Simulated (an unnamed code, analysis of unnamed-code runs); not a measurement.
**Interstitial Mn in Si: charge-transition level against experiment**

Subject: interstitial Mn in Si. Wanted: its charge-transition level, in one set-up (PBE, 64-site cell, PBE lattice, 420 eV, k: the single point 1/4 1/4 1/4 then 2x2x2 shifted 0.5 0.5 0.5, symmetric start). The model is a cell of 64 host atoms with 1 Mn put in. The level is the Fermi energy at which two charge states have equal formation energy, after a correction for the images of the charge. Another start tests whether the structure found is the lowest.

What was measured. (+1/0) level below the conduction-band bottom: 0.42 eV, by DLTS (quoted in “Electronic structure of transition-atom impurities in semiconductors: Substitutional 3d impurities in silicon”, 1983, A. Zunger and U. Lindefelt, quoting earlier work (1981)). The runs below try to reproduce this.

Program: the unnamed code. Level of theory: plane-wave PAW DFT, PBE; relaxation of all atoms of a defect supercell. Results are calculated unless marked as measured.

## (1) The starting structure

The cell holds 65 atoms: 64 Si and 1 Mn. Its edges and angles: a = 10.940 Å, b = 10.940 Å, c = 10.940 Å, α = 90.0°, β = 90.0°, γ = 90.0°. It derives from Si (space group Fd-3m). Nearest the centre at fractional (0.625, 0.625, 0.125): Mn65 at 0.00 Å, Si49 at 2.37 Å, Si51 at 2.37 Å, Si50 at 2.37 Å, Si52 at 2.37 Å, Si61 at 2.73 Å, Si38 at 2.73 Å, Si23 at 2.73 Å. The cell carries charge +1.

The host's primitive cell comes from a first run (plane-wave PAW DFT, PBE; relaxation of the host's cell and atoms): vectors of 3.868, 3.868 and 3.868 Å. That is 20.46 Å³ an atom, 2.2 % over the diffraction cell's volume. The supercell is built on it.

## (2) Relaxation, charge +1

Every later number rests on the structure around the defect, so the atoms are relaxed at the host's lattice first.

relax0/input.yaml

```yaml
relax:
  f_tol: 0.02
  max_steps: 80
  escape_saddle: false
crystal:
  lattice:
    - [10.93956648, 0.0, 0.0]
    - [0.0, 10.93956648, 0.0]
    - [0.0, 0.0, 10.93956648]
  atoms:
    - { symbol: Si, position: [0.0, 0.0, 0.25] }
    - { symbol: Si, position: [0.0, 0.25, 0.0] }
    - { symbol: Si, position: [0.25, 0.0, 0.0] }
    - { symbol: Si, position: [0.25, 0.25, 0.25] }
    - { symbol: Si, position: [0.125, 0.125, 0.375] }
    - { symbol: Si, position: [0.125, 0.375, 0.125] }
    - { symbol: Si, position: [0.375, 0.125, 0.125] }
    - { symbol: Si, position: [0.375, 0.375, 0.375] }
    - { symbol: Si, position: [0.0, 0.0, 0.75] }
    - { symbol: Si, position: [0.0, 0.25, 0.5] }
    - { symbol: Si, position: [0.25, 0.0, 0.5] }
    - { symbol: Si, position: [0.25, 0.25, 0.75] }
    - { symbol: Si, position: [0.125, 0.125, 0.875] }
    - { symbol: Si, position: [0.125, 0.375, 0.625] }
    - { symbol: Si, position: [0.375, 0.125, 0.625] }
    - { symbol: Si, position: [0.375, 0.375, 0.875] }
    - { symbol: Si, position: [0.0, 0.5, 0.25] }
    - { symbol: Si, position: [0.0, 0.75, 0.0] }
    - { symbol: Si, position: [0.25, 0.5, 0.0] }
    - { symbol: Si, position: [0.25, 0.75, 0.25] }
    - { symbol: Si, position: [0.125, 0.625, 0.375] }
    - { symbol: Si, position: [0.125, 0.875, 0.125] }
    - { symbol: Si, position: [0.375, 0.625, 0.125] }
    - { symbol: Si, position: [0.375, 0.875, 0.375] }
    - { symbol: Si, position: [0.0, 0.5, 0.75] }
    - { symbol: Si, position: [0.0, 0.75, 0.5] }
    - { symbol: Si, position: [0.25, 0.5, 0.5] }
    - { symbol: Si, position: [0.25, 0.75, 0.75] }
    - { symbol: Si, position: [0.125, 0.625, 0.875] }
    - { symbol: Si, position: [0.125, 0.875, 0.625] }
    - { symbol: Si, position: [0.375, 0.625, 0.625] }
    - { symbol: Si, position: [0.375, 0.875, 0.875] }
    - { symbol: Si, position: [0.5, 0.0, 0.25] }
    - { symbol: Si, position: [0.5, 0.25, 0.0] }
    - { symbol: Si, position: [0.75, 0.0, 0.0] }
    - { symbol: Si, position: [0.75, 0.25, 0.25] }
    - { symbol: Si, position: [0.625, 0.125, 0.375] }
    - { symbol: Si, position: [0.625, 0.375, 0.125] }
    - { symbol: Si, position: [0.875, 0.125, 0.125] }
    - { symbol: Si, position: [0.875, 0.375, 0.375] }
    - { symbol: Si, position: [0.5, 0.0, 0.75] }
    - { symbol: Si, position: [0.5, 0.25, 0.5] }
    - { symbol: Si, position: [0.75, 0.0, 0.5] }
    - { symbol: Si, position: [0.75, 0.25, 0.75] }
    - { symbol: Si, position: [0.625, 0.125, 0.875] }
    - { symbol: Si, position: [0.625, 0.375, 0.625] }
    - { symbol: Si, position: [0.875, 0.125, 0.625] }
    - { symbol: Si, position: [0.875, 0.375, 0.875] }
    - { symbol: Si, position: [0.5, 0.5, 0.25] }
    - { symbol: Si, position: [0.5, 0.75, 0.0] }
    - { symbol: Si, position: [0.75, 0.5, 0.0] }
    - { symbol: Si, position: [0.75, 0.75, 0.25] }
    - { symbol: Si, position: [0.625, 0.625, 0.375] }
    - { symbol: Si, position: [0.625, 0.875, 0.125] }
    - { symbol: Si, position: [0.875, 0.625, 0.125] }
    - { symbol: Si, position: [0.875, 0.875, 0.375] }
    - { symbol: Si, position: [0.5, 0.5, 0.75] }
    - { symbol: Si, position: [0.5, 0.75, 0.5] }
    - { symbol: Si, position: [0.75, 0.5, 0.5] }
    - { symbol: Si, position: [0.75, 0.75, 0.75] }
    - { symbol: Si, position: [0.625, 0.625, 0.875] }
    - { symbol: Si, position: [0.625, 0.875, 0.625] }
    - { symbol: Si, position: [0.875, 0.625, 0.625] }
    - { symbol: Si, position: [0.875, 0.875, 0.875] }
    - { symbol: Mn, position: [0.625, 0.625, 0.125], spin: 4.0 }
  host:
    repeats: [2, 2, 2]
    atoms:
      - { symbol: Si, position: [0.0, 0.0, 0.5] }
      - { symbol: Si, position: [0.0, 0.5, 0.0] }
      # ... 6 more atoms of the perfect host
total_charge: 1
basis:
  ecutwfc: 420
  xc_grid: 2
hamiltonian:
  xc: pbe
kpoints:
  mp_grid: { grid: [1, 1, 1], shift: [0.25, 0.25, 0.25] }
magnetization:
  spin_polarized: true
  initial_magnetization: 4
  spin_locking: { lock_magnetization: hard }
scf:
  occupations: { method: fermi_dirac, width: 0.01 }
  max_iter: 120
output:
  forces: true
  charged_corrections:
    epsilon: 12.98
    static_epsilon: 12.98
    defect_position: [0.625, 0.625, 0.125]
checkpoint:
  write: "../relax0.run"
  compress: false
  write_wavefunctions: true
  write_every: 100000
```

Run with:

```console
> dft run input.yaml --threads 2 --pin off --max-ram 4710MiB --backend cpu --events-out ev --progress --plain --runs-dir out
```

Numbers of over 12 decimals in the logs are rounded to 6 here.

The program printed:

```text
[... repeated set-up lines and file paths are left out, and long positions are rounded to six places ...]
Engine: dft, aarch64-unknown-linux-gnu
Pseudopotentials: kind: paw
Pseudopotential: Si, paw, valence charge 4, recommended cutoff 420 eV (normal), Si.paw
Pseudopotential: Mn, paw, valence charge 15, recommended cutoff 420 eV (normal), Mn.paw
Functional definition: PBE
  parameter kappa = 0.804
  parameter beta = 0.066725
  exchange = pbe_x(kappa = kappa, mu = beta*pi^2/3)
  correlation = pbe_c(beta = beta)
Crystal: 65 atoms, lattice volume = 1309.183 Å³
Basis set: ecut = 420 eV, 25677 PW (Γ), exchange–correlation on 150×150×150 points (8 copies of the dense FFT grid, shifted against one another)
Bands: 202, of which v1, the nominal top of the filled ones, is band 135 counted from 1 (134 counted from 0)
Symmetry: 6 space group operations
k-points: 1
Non-local potential: Si, projectors of the file, l = 0: 2, l = 1: 2, l = 2: 2
Non-local potential: Mn, projectors of the file, l = 0: 3, l = 1: 2, l = 2: 3, l = 3: 1
PAW form: soft (Blöchl's): semilocal exchange-correlation on the pseudo side does not see the compensation charge
PAW one-centre angular grid: Si, 110 points (default); XC on 64 Gauss nodes
PAW one-centre angular grid: Mn, 590 points (default); XC on 64 Gauss nodes
Initial density: superposition of atomic densities (chi_scale 0.1, normalization cell)
Starting moments: Σ|m| = 4 μB on 1 of 65 sites
Initial wavefunctions: pseudopotential atomic-orbital guess
Functional: x = pbe(κ = 0.804, μ = 0.219515), c = pbe(β = 0.066725)
SCF iter   1: F=—  HF=-44598.817485 eV  |F-HF|=—  |Δ(HF+E_count)|=         —  Δρ=2.31e-2 (↑2.25e-2 ↓2.31e-2)  dr2=2.62e1  dr2_m=1.02e-1  M=4.000 μB ∫|m|=4.529 μB  β_m=0.30  ethr=3.10e-3  ⟨swp⟩=6.5  Hψ=1843  notcnv=0  defer=79
preconditioner: auto → Resta (q_TF=auto, 2.097 Å⁻¹)  ε∞=5.4  [insulator: Δε(μ)=0.105 eV  Ē_g=7.883 eV  σ=0.010 eV  W_gap=0.99  n_scr=202 (ndim 8)  ℏωp=16.6 eV  f_vac=0.000  D(μ)=1.46/eV (n_scr^D=0)  ε∞_Penn≈5.4]
spin=Collinear: Resta preconditioning applied to the charge; magnetization (m = ρ↑ − ρ↓) channel mixes plain (no charge-response kernel on spin).
SCF iter   2: F=—  HF=-44597.391620 eV  |F-HF|=—  |Δ(HF+E_count)|=    1.43e0  Δρ=1.73e-2 (↑1.69e-2 ↓1.73e-2)  dr2=1.46e1  dr2_m=1.16e-1  M=4.000 μB ∫|m|=4.547 μB  β_m=0.65  ethr=3.10e-3  ⟨swp⟩=2.5  Hψ=483  notcnv=0  defer=118
SCF iter   3: F=—  HF=-44595.581701 eV  |F-HF|=—  |Δ(HF+E_count)|=    1.81e0  Δρ=8.04e-3 (↑7.25e-3 ↓8.04e-3)  dr2=3.33e0  dr2_m=1.22e-2  M=4.000 μB ∫|m|=4.534 μB  β_m=0.52  ethr=3.10e-3  ⟨swp⟩=2.0  Hψ=626  notcnv=0  defer=120
SCF iter   4: F=—  HF=-44595.307933 eV  |F-HF|=—  |Δ(HF+E_count)|=   2.74e-1  Δρ=3.33e-3 (↑3.33e-3 ↓1.85e-3)  dr2=1.05e-1  dr2_m=5.28e-2  M=4.000 μB ∫|m|=4.583 μB  β_m=0.76  ethr=1.23e-3  ⟨swp⟩=3.5  Hψ=703  notcnv=0  defer=120
SCF iter   5: F=—  HF=-44595.407520 eV  |F-HF|=—  |Δ(HF+E_count)|=         —  Δρ=1.68e-3 (↑1.68e-3 ↓8.49e-4)  dr2=1.77e-2  dr2_m=1.75e-2  M=4.000 μB ∫|m|=4.532 μB  β_m=0.76  ethr=3.89e-5  ⟨swp⟩=4.0  Hψ=763  notcnv=0  defer=119
SCF iter   6: F=—  HF=-44595.415306 eV  |F-HF|=—  |Δ(HF+E_count)|=   7.79e-3  Δρ=4.70e-4 (↑4.70e-4 ↓1.09e-4)  dr2=3.78e-3  dr2_m=6.74e-4  M=4.000 μB ∫|m|=4.521 μB  β_m=0.85  ethr=6.55e-6  ⟨swp⟩=2.5  Hψ=632  notcnv=0  defer=119
SCF iter   7: F=—  HF=-44595.415947 eV  |F-HF|=—  |Δ(HF+E_count)|=   6.41e-4  Δρ=5.01e-5 (↑3.09e-5 ↓5.01e-5)  dr2=3.56e-5  dr2_m=1.33e-5  M=4.000 μB ∫|m|=4.512 μB  β_m=0.93  ethr=1.40e-6  ⟨swp⟩=2.0  Hψ=688  notcnv=0  defer=119
SCF iter   8: F=—  HF=-44595.416036 eV  |F-HF|=—  |Δ(HF+E_count)|=   8.98e-5  Δρ=3.70e-5 (↑3.70e-5 ↓3.23e-5)  dr2=5.54e-5  dr2_m=5.40e-7  M=4.000 μB ∫|m|=4.509 μB  β_m=0.87  ethr=1.32e-8  ⟨swp⟩=2.5  Hψ=675  notcnv=0  defer=119
SCF iter   9: F=—  HF=-44595.416033 eV  |F-HF|=—  |Δ(HF+E_count)|=   3.58e-6  Δρ=4.48e-6 (↑4.48e-6 ↓4.30e-6)  dr2=7.06e-7  dr2_m=1.96e-7  M=4.000 μB ∫|m|=4.508 μB  β_m=0.84  ethr=1.32e-8  ⟨swp⟩=2.0  Hψ=674  notcnv=0  defer=119
SCF iter  10: F=-44595.416031 eV  HF=-44595.416033 eV  |F-HF|=2.46e-6  |Δ(HF+E_count)|=   2.39e-7  Δρ=6.25e-6 (↑5.45e-6 ↓6.25e-6)  dr2=2.74e-6  dr2_m=1.09e-8  M=4.000 μB ∫|m|=4.508 μB  ethr=2.61e-10  ⟨swp⟩=1.0  Hψ=1086  notcnv=0
SCF 1 converged in 10 iterations: F = -44595.416031 eV  dr2 = 2.74e-6
  greatest PAW one-centre occupation: 1.002 electrons in one spin orbital (limit 2), on the Mn atom at site 64 (counted from 0), in its partial waves of l = 1
relax step   1: F+E_penalty+E_count = -44595.41603063 eV  Δ(F+E_penalty+E_count) = +0.000e0 eV  max|allowed force component| = 7.168e-1 eV/Å  Δτ_max = 0.0000 Å  (10 SCF iters, dr2 threshold 1.00e-5 eV, accepted)
[... the SCF cycles and remarks between the steps are left out from here to the last step ...]
relax step   2: F+E_penalty+E_count = -44595.59388615 eV  Δ(F+E_penalty+E_count) = -1.779e-1 eV  max|allowed force component| = 2.722e-1 eV/Å  Δτ_max = 0.0614 Å  (8 SCF iters, dr2 threshold 3.21e-5 eV, accepted)
relax step   3: F+E_penalty+E_count = -44595.61401584 eV  Δ(F+E_penalty+E_count) = -2.013e-2 eV  max|allowed force component| = 1.815e-2 eV/Å  Δτ_max = 0.0325 Å  (8 SCF iters, dr2 threshold 4.63e-6 eV, accepted)
iter 1 solved again at ethr=3.59e-12 eV; its pass at ethr=3.10e-3 eV (dr2=9.69e-9 eV) is discarded
SCF iter   1: F=—  HF=-44595.614016 eV  |F-HF|=—  |Δ(HF+E_count)|=         —  Δρ=4.22e-7 (↑2.58e-7 ↓4.22e-7)  dr2=9.98e-9  dr2_m=3.26e-10  M=4.000 μB ∫|m|=4.565 μB  β_m=0.65  ethr=3.59e-12  ⟨swp⟩=2.0  Hψ=1128  notcnv=0  defer=119
SCF iter   2: F=-44595.614016 eV  HF=-44595.614016 eV  |F-HF|=8.08e-10  |Δ(HF+E_count)|=   4.82e-9  Δρ=3.57e-7 (↑3.57e-7 ↓3.19e-7)  dr2=3.11e-9  dr2_m=1.03e-9  M=4.000 μB ∫|m|=4.565 μB  ethr=3.59e-12  ⟨swp⟩=1.5  Hψ=1093  notcnv=0
SCF 4 converged in 2 iterations: F = -44595.614016 eV  dr2 = 3.11e-9
relax step   4: F+E_penalty+E_count = -44595.61401597 eV  Δ(F+E_penalty+E_count) = -1.371e-7 eV  max|allowed force component| = 1.819e-2 eV/Å  Δτ_max = 0.0000 Å  (2 SCF iters, accepted)
NSCF: frozen V_eff on 1 k-points
the band table was solved once a step of the walk had ended and its energy, with any forces and stress, was formed, with the checks that follow a solve (2044 applications of the Hamiltonian). They found nothing against the state; [...]
SCF converged after 2 iterations
Magnetization: 4.0000 μB (137.0000 up, 133.0000 down)
Absolute magnetization: 4.5697 μB (∫|ρ↑−ρ↓|, with the PAW one-centre terms)
Spin contamination: 0.1560 ħ² per cell (⟨S²⟩ above its minimum at these occupations)
Per-site moments (μB) at R_I (Å): [(0.00275793, 0.975268), (0.00670484, 0.974764), (0.00670484, 0.974764), [... 62 left out ...]
Free energy (F): -44595.614016 eV
Harris-Foulkes:  -44595.614016 eV  (|F-HF|=8.08e-10)
Internal energy: -44595.614016 eV  (E = F + TS)
E sigma→0 (E₀):  -44595.614016 eV
Entropy (-TS):   -0.000000 eV (-0.000 meV/atom)
Fermi energy:    6.490756 (↑ 6.510306, ↓ 6.490756) eV
--- Per-component energies (eV) ---
  E_band       = -68.419331
  E_kinetic    = 2865.745739
  E_local      = -5887.379577  (includes V_loc(G=0)·N_el)
  E_nonlocal   = 1899.214712
  E_hartree    = 2317.504624
  E_xc         = -3630.116834
  E_vxc        = -3116.924740  (∫ρ·V_xc dr)
  E_paw        = -34121.361944  (= ΣΔE_a)
  E_vpaw       = -464.082944  (= ΣTr[D̂ρ^β])
  E_aug_tail   = 0.000396  (compensation charges beyond the density's cutoff)
  E_ewald      = -8039.221132
  E_smearing   = -0.000000  (= −TS)
  E_closure    = -0.000000  (closes the sum)
  E_deformation_potential = 12.560219  (in the stress; not in F)
  Σ components = -44595.614016   (vs F -44595.614016, Δ=0.00e0)
--- Forces (eV/Å), atoms counted from 1 ---
  atom   1  Si     0.00519649     0.00519649     0.00201174
  atom   2  Si     0.00798646    -0.00874437    -0.00836448
  [... 20 atoms left out ...]
  atom  23  Si    -0.01556529     0.00123488     0.00123488
  [... 14 atoms left out ...]
  atom  38  Si     0.00123488    -0.01556529     0.00123488
  [... 10 atoms left out ...]
  atom  49  Si     0.01134505     0.01134505     0.01818864
  atom  50  Si     0.01134505     0.01818864     0.01134505
  atom  51  Si     0.01818864     0.01134505     0.01134505
  atom  52  Si    -0.00880528    -0.00880528    -0.00880528
  [... 1 atom left out ...]
  atom  54  Si    -0.00935916     0.00485084    -0.00935916
  atom  55  Si     0.00485084    -0.00935916    -0.00935916
  [... 5 atoms left out ...]
  atom  61  Si     0.00123488     0.00123488    -0.01556529
  [... 3 atoms left out ...]
  atom  65  Mn     0.00117344     0.00117344     0.00117344
  max |Σ_I F_I| component: 9.46e-7 eV/Å
--- Charged-cell corrections in eV (Makov–Payne, q = +1.000 e, ε = 12.980) ---
  F (periodic)     = -44595.614016  (uncorrected; the corrections below are reported, never added to it)
  E_corr1          = +0.143864  (monopole, q²α_M/2εL)
  F Makov-Payne    = -44595.470152  (F + E_corr1; no measured alignment; for a localised charge, not one spread in a band: unchecked)
  no potential alignment in this run, which stands beside a crystal: run the host's input off dft write-host-input, and read the two finished runs by dft place-levels (neither reads a slab, a wire or a sheet, whose cell leaves a vacuum)
--- Band table (eV) ---
  k-point 0 ↑: bands = ["-74.0741", "-43.0420", "-43.0420", "-42.5230", [... 194 left out ...] "10.2779", "10.2921", "10.4469", "10.4523"]
  k-point 0 ↓: bands = ["-70.8345", "-39.7404", "-39.7404", "-39.6070", [... 194 left out ...] "10.3374", "10.3374", "10.4723", "10.4774"]
--- Relaxed structure (4 steps of the walk, 4 accepted, 0 SCFs on fresh bases) ---
  F+E_penalty+E_count = -44595.61401597 eV   max|allowed force component| = 1.819e-2 eV/Å
  atoms:
    - { symbol: Si, position: [0.000169, 0.000169, 0.249301] }
    - { symbol: Si, position: [0.000682, 0.249332, 0.000707] }
    [... 20 atoms left out ...]
    - { symbol: Si, position: [0.376022, 0.624538, 0.124538] }
    [... 14 atoms left out ...]
    - { symbol: Si, position: [0.624538, 0.376022, 0.124538] }
    [... 10 atoms left out ...]
    - { symbol: Si, position: [0.496322, 0.496322, 0.256823] }
    - { symbol: Si, position: [0.496322, 0.756823, -0.003678] }
    - { symbol: Si, position: [0.756823, 0.496322, -0.003678] }
    - { symbol: Si, position: [0.751435, 0.751435, 0.251435] }
    [... 1 atom left out ...]
    - { symbol: Si, position: [0.624534, 0.878526, 0.124534] }
    - { symbol: Si, position: [0.878526, 0.624534, 0.124534] }
    [... 5 atoms left out ...]
    - { symbol: Si, position: [0.624538, 0.624538, 0.876022] }
    [... 3 atoms left out ...]
    - { symbol: Mn, position: [0.624503, 0.624503, 0.124503] }
```

It took 3 min on 2 threads of Arm Neoverse V2, shared host; peak memory 2.8 GiB; 5.8 min of CPU time.

Step by step:

```
step  energy less that of the first step (eV)  largest force component (eV/Å)
   1                                   0.0000                          0.7168
   2                                  -0.1779                          0.2722
   3                                  -0.1980                          0.0181
   4                                  -0.1980                          0.0182
```

Forces are held to the 6 operations that the run works with; a distortion that breaks them can't arise in this run.

The atoms that moved most (Å):

```
atom      dx      dy      dz  length
Si50  -0.040   0.075  -0.040   0.094
Si51   0.075  -0.040  -0.040   0.094
Si49  -0.040  -0.040   0.075   0.094
Si32  -0.047   0.034  -0.047   0.075
Si48   0.034  -0.047  -0.047   0.075
 Si8  -0.047  -0.047   0.034   0.075
Si53  -0.005  -0.005   0.039   0.039
Si55   0.039  -0.005  -0.005   0.039
```

Neighbours of Mn65 at the end:

```
atom  distance (Å)
Si52         2.405
Si49         2.455
Si50         2.455
Si51         2.455
Si23         2.718
Si61         2.718
Si38         2.718
Si55         2.779
Si54         2.779
Si53         2.779
```

This step gave:

* free energy: -44595.6140 eV
* total moment: 4 μB
* integral of the absolute spin density: 4.570 μB
* spin contamination: 0.1560

The series, run alike:

```
                  run    outcome  energy less the first (eV)  moment (μB)     time
relaxation, charge +1  converged                      0.0000         4.00    3 min
 relaxation, charge 0  converged                      6.6551         3.00  3.1 min
```

The relaxation ends 3.0 meV an atom lower, with a largest force component of 0.018 eV/Å.

(Continued in part 2 of 2.)

[Logs are printed without paths, hosts, clocks, repeated set-up lines and the standing remarks that a program may print on its own settings, such as how far it seeks lower states.]

[Hosts, paths, dates, database ids (printed as entryN), source tags and the programs' standing remarks are cut or masked in the printed files.]

[For some hosts the program warned that the k-mesh of the response run may be too coarse for force constants and the static dielectric constant; such warnings are not shown here.]
